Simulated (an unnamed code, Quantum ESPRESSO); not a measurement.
# Optical response of a layer of SnSeS (model structure), part 2 of 4

Aim: how much light one layer of SnSeS (model structure) absorbs, and at which energies. The cell was made here by substitution or stacking, whether or not such a phase is known. The cell is first relaxed with the unnamed code.

Quantum ESPRESSO 7.5; DFT, PBE, plane waves with norm-conserving potentials (PseudoDojo), scalar-relativistic, independent-particle optical response without local fields and without the non-local commutator.

So far: The starting structure; Relaxation.

### Step 3. Ground state

The self-consistent density comes first; it also tells whether there is a gap, which decides the occupations and the need for a Drude term.

This step: DFT, PBE, plane waves with norm-conserving potentials (PseudoDojo), scalar-relativistic, ground state (Quantum ESPRESSO 7.5).

The cell differs from the one that the last finished run ended in (c 29.354 → 18.920 Å).

scf.in

```
&control
  calculation = 'scf'
  prefix = 'x'
  outdir = './tmp'
  pseudo_dir = './'
  verbosity = 'high'
/
&system
  ibrav = 0
  nat = 3
  ntyp = 3
  ecutwfc = 70
  occupations = 'smearing'
  smearing = 'fd'
  degauss = 0.003675
  nbnd = 22
/
&electrons
  conv_thr = 1e-09
  electron_maxstep = 100
/
ATOMIC_SPECIES
  Sn 1.0 Sn.upf
  Se 1.0 Se.upf
  S 1.0 S.upf
CELL_PARAMETERS angstrom
  3.784892795204 0.000000003267 0.000000000000
  -1.892446400431 3.277813309614 0.000000000000
  0.000000000000 0.000000000000 18.920309110000
ATOMIC_POSITIONS crystal
  Sn 1.000000000000 0.000000000000 0.495857051600
  Se 0.666666666667 0.333333333333 0.581205926900
  S 0.333333333333 0.666666666667 0.418794073100
K_POINTS automatic
  7 7 1 0 0 0
```

Command:

```
$ mpirun -n 4 pw.x -nk 4 -in scf.in
```

Output:

```text
for quantum simulation of materials; please cite

     using ibrav=0 with symmetry is DISCOURAGED, use correct ibrav instead

     G-vector sticks info
     --------------------
     sticks:   dense  smooth     PW     G-vecs:    dense   smooth      PW
     Sum         979     979    283               125093   125093   18815

     Using Slab Decomposition

     bravais-lattice index     =            0
     lattice parameter (alat)  =       7.1524  a.u.
     unit-cell volume          =    1584.0272 (a.u.)^3
     number of atoms/cell      =            3
     number of atomic types    =            3
     number of electrons       =        36.00
     number of Kohn-Sham states=           22
     kinetic-energy cutoff     =      70.0000  Ry
     charge density cutoff     =     280.0000  Ry
     scf convergence threshold =      1.0E-09
     mixing beta               =       0.7000
     number of iterations used =            8  plain     mixing
     Exchange-correlation= PBE
                           (   1   4   3   4   0   0   0)

     celldm(1)=   7.152411  celldm(2)=   0.000000  celldm(3)=   0.000000
     celldm(4)=   0.000000  celldm(5)=   0.000000  celldm(6)=   0.000000

     crystal axes: (cart. coord. in units of alat)
               a(1) = (   1.000000   0.000000   0.000000 )
               a(2) = (  -0.500000   0.866025   0.000000 )
               a(3) = (   0.000000   0.000000   4.998902 )

     reciprocal axes: (cart. coord. in units 2 pi/alat)
               b(1) = (  1.000000  0.577350 -0.000000 )
               b(2) = ( -0.000000  1.154701  0.000000 )
               b(3) = (  0.000000 -0.000000  0.200044 )

     ./Sn.upf
     Pseudo is Norm-conserving + core correction, Zval = 14.0
     Generated using ONCVPSP code by D. R. Hamann
     Using radial grid of 1628 points,  6 beta functions with:
                l(1) =   0
                l(2) =   0
                l(3) =   1
                l(4) =   1
                l(5) =   2
                l(6) =   2

     ./Se.upf
     Pseudo is Norm-conserving + core correction, Zval = 16.0
     Generated using ONCVPSP code by D. R. Hamann
     Using radial grid of 1214 points,  6 beta functions with:
                l(1) =   0
                l(2) =   0
                l(3) =   1
                l(4) =   1
                l(5) =   2
                l(6) =   2

     ./S.upf
     Pseudo is Norm-conserving + core correction, Zval =  6.0
     Generated using ONCVPSP code by D. R. Hamann
     Using radial grid of 1146 points,  6 beta functions with:
                l(1) =   0
                l(2) =   0
                l(3) =   1
                l(4) =   1
                l(5) =   2
                l(6) =   2

     atomic species   valence    mass     pseudopotential
     Sn               14.00     1.00000     Sn( 1.00)
     Se               16.00     1.00000     Se( 1.00)
     S                 6.00     1.00000     S ( 1.00)

      6 Sym. Ops. (no inversion) found

                                    s                        frac. trans.

     [... symmetry matrices left out ...]
   Cartesian axes

     site n.     atom                  positions (alat units)
         1        Sn     tau(   1) = (   1.0000000   0.0000000   2.4787409  )
         2        Se     tau(   2) = (   0.5000000   0.2886751   2.9053916  )
         3        S      tau(   3) = (  -0.0000000   0.5773503   2.0935106  )

   Crystallographic axes

     site n.     atom                  positions (cryst. coord.)
         1        Sn     tau(   1) = (  1.0000000  0.0000000  0.4958571  )
         2        Se     tau(   2) = (  0.6666667  0.3333333  0.5812059  )
         3        S      tau(   3) = (  0.3333333  0.6666667  0.4187941  )

     number of k points=     8  Fermi-Dirac smearing, width (Ry)=  0.0037
                       cart. coord. in units 2pi/alat
        k(    1) = (   0.0000000   0.0000000   0.0000000), wk =   0.0408163
        k(    2) = (  -0.0000000   0.1649572   0.0000000), wk =   0.2448980
        k(    3) = (  -0.0000000   0.3299144   0.0000000), wk =   0.2448980
        k(    4) = (  -0.0000000   0.4948717   0.0000000), wk =   0.2448980
        k(    5) = (   0.1428571   0.2474358   0.0000000), wk =   0.2448980
        k(    6) = (   0.1428571   0.4123930   0.0000000), wk =   0.4897959
        k(    7) = (   0.1428571   0.5773503   0.0000000), wk =   0.2448980
        k(    8) = (   0.2857143   0.4948717   0.0000000), wk =   0.2448980

                       cryst. coord.
        k(    1) = (   0.0000000   0.0000000   0.0000000), wk =   0.0408163
        k(    2) = (   0.0000000   0.1428571   0.0000000), wk =   0.2448980
        k(    3) = (   0.0000000   0.2857143   0.0000000), wk =   0.2448980
        k(    4) = (   0.0000000   0.4285714   0.0000000), wk =   0.2448980
        k(    5) = (   0.1428571   0.1428571   0.0000000), wk =   0.2448980
        k(    6) = (   0.1428571   0.2857143   0.0000000), wk =   0.4897959
        k(    7) = (   0.1428571   0.4285714   0.0000000), wk =   0.2448980
        k(    8) = (   0.2857143   0.2857143   0.0000000), wk =   0.2448980

     Dense  grid:   125093 G-vectors     FFT dimensions: (  40,  40, 192)

     Initial potential from superposition of free atoms

     starting charge      35.9984, renormalised to      36.0000

     negative rho (up, down):  2.405E-05 0.000E+00
     Starting wfcs are   22 randomized atomic wfcs

     Self-consistent Calculation

     iteration #  1     ecut=    70.00 Ry     beta= 0.70
     Davidson diagonalization with overlap

------------------
     ethr =  1.00E-02,  avg # of iterations =  3.9

     Threshold (ethr) on eigenvalues was too large:
     Diagonalizing with lowered threshold

     Davidson diagonalization with overlap

------------------
     ethr =  3.40E-04,  avg # of iterations =  2.5

     negative rho (up, down):  1.282E-06 0.000E+00

     total energy              =    -422.18516191 Ry
     estimated scf accuracy    <       0.11349115 Ry

     iteration #  2     ecut=    70.00 Ry     beta= 0.70
     Davidson diagonalization with overlap

------------------
     ethr =  3.15E-04,  avg # of iterations =  2.0

     negative rho (up, down):  5.896E-07 0.000E+00

     total energy              =    -422.18403638 Ry
     estimated scf accuracy    <       0.16658914 Ry

     iteration #  3     ecut=    70.00 Ry     beta= 0.70
     Davidson diagonalization with overlap

------------------
     ethr =  3.15E-04,  avg # of iterations =  2.1

     negative rho (up, down):  2.722E-07 0.000E+00

     total energy              =    -422.20936744 Ry
     estimated scf accuracy    <       0.11769758 Ry

     iteration #  4     ecut=    70.00 Ry     beta= 0.70
     Davidson diagonalization with overlap

------------------
     ethr =  3.15E-04,  avg # of iterations =  2.0

     negative rho (up, down):  2.793E-08 0.000E+00

     total energy              =    -422.22678141 Ry
     estimated scf accuracy    <       0.01161423 Ry

     iteration #  5     ecut=    70.00 Ry     beta= 0.70
     Davidson diagonalization with overlap

------------------
     ethr =  3.23E-05,  avg # of iterations =  2.8

     total energy              =    -422.22872097 Ry
     estimated scf accuracy    <       0.00019479 Ry

     iteration #  6     ecut=    70.00 Ry     beta= 0.70
     Davidson diagonalization with overlap

------------------
     ethr =  5.41E-07,  avg # of iterations =  5.8

     total energy              =    -422.22875691 Ry
     estimated scf accuracy    <       0.00001078 Ry

     iteration #  7     ecut=    70.00 Ry     beta= 0.70
     Davidson diagonalization with overlap

------------------
     ethr =  3.00E-08,  avg # of iterations =  2.4

     total energy              =    -422.22875912 Ry
     estimated scf accuracy    <       0.00000043 Ry

     iteration #  8     ecut=    70.00 Ry     beta= 0.70
     Davidson diagonalization with overlap

------------------
     ethr =  1.21E-09,  avg # of iterations =  3.8

     total energy              =    -422.22875929 Ry
     estimated scf accuracy    <       0.00000016 Ry

     iteration #  9     ecut=    70.00 Ry     beta= 0.70
     Davidson diagonalization with overlap

------------------
     ethr =  4.40E-10,  avg # of iterations =  2.0

     total energy              =    -422.22875932 Ry
     estimated scf accuracy    <          2.7E-09 Ry

     iteration # 10     ecut=    70.00 Ry     beta= 0.70
     Davidson diagonalization with overlap

------------------
     ethr =  7.60E-12,  avg # of iterations =  5.0

     total energy              =    -422.22875932 Ry
     estimated scf accuracy    <          1.5E-09 Ry

     iteration # 11     ecut=    70.00 Ry     beta= 0.70
     Davidson diagonalization with overlap

------------------
     ethr =  4.25E-12,  avg # of iterations =  2.0

     End of self-consistent calculation

          k = 0.0000 0.0000 0.0000 ( 15791 PWs)   bands (ev):

   -48.5622 -48.5622 -48.5266 -48.5266 -48.5155 -23.0762 -23.0762 -23.0456
   -23.0292 -23.0292 -15.4042 -13.9300  -7.2991  -2.9993  -2.8340  -2.8340
    -1.9375  -1.9375  -0.2929   1.3410   2.8544   2.8544

     occupation numbers
     1.0000   1.0000   1.0000   1.0000   1.0000   1.0000   1.0000   1.0000
     1.0000   1.0000   1.0000   1.0000   1.0000   1.0000   1.0000   1.0000
     1.0000   1.0000   0.0000   0.0000   0.0000   0.0000

          k =-0.0000 0.1650 0.0000 ( 15733 PWs)   bands (ev):

   -48.5618 -48.5617 -48.5263 -48.5261 -48.5151 -23.0842 -23.0678 -23.0400
   -23.0345 -23.0291 -15.2051 -13.7958  -7.3831  -3.9681  -3.2224  -2.9757
    -2.8559  -1.9757   0.3065   2.0492   2.9213   3.2769

     occupation numbers
     1.0000   1.0000   1.0000   1.0000   1.0000   1.0000   1.0000   1.0000
     1.0000   1.0000   1.0000   1.0000   1.0000   1.0000   1.0000   1.0000
     1.0000   1.0000   0.0000   0.0000   0.0000   0.0000

     [... further k points left out ...]

     the Fermi energy is    -1.4161 ev

!    total energy              =    -422.22875932 Ry
     estimated scf accuracy    <          1.8E-11 Ry
     smearing contrib. (-TS)   =      -0.00000051 Ry
     internal energy E=F+TS    =    -422.22875881 Ry

     The total energy is F=E-TS. E is the sum of the following terms:
     one-electron contribution =   -1502.61694422 Ry
     hartree contribution      =     753.57254918 Ry
     xc contribution           =     -98.87776289 Ry
     ewald contribution        =     425.69339913 Ry

     convergence has been achieved in  11 iterations

     XML data file, charge density, pseudopotentials, collected wavefunctions

=------------------------------------------------------------------------------=
   JOB DONE.
=------------------------------------------------------------------------------=
```

Read-outs, printed or worked out from the files:

| Item | Value |
| --- | --- |
| total energy | -422.2 Ry |
| gap on the k-mesh | 1.053 eV |
| direct gap on the mesh | 1.433 eV |

There is a gap, 1.05 eV on this mesh (points off the mesh can give less), so no carriers' term is needed.

(Continued in part 3 of 4.)

[Machine, clock, banner and «Message from routine» lines are left out of the logs.]

[Logs are printed without paths, hosts, clocks, repeated set-up lines and the standing remarks that a program may print on its own settings, such as how far it seeks lower states.]

[Hosts, paths, dates, database ids (printed as entryN), source tags and the programs' standing remarks are cut or masked in the printed files.]
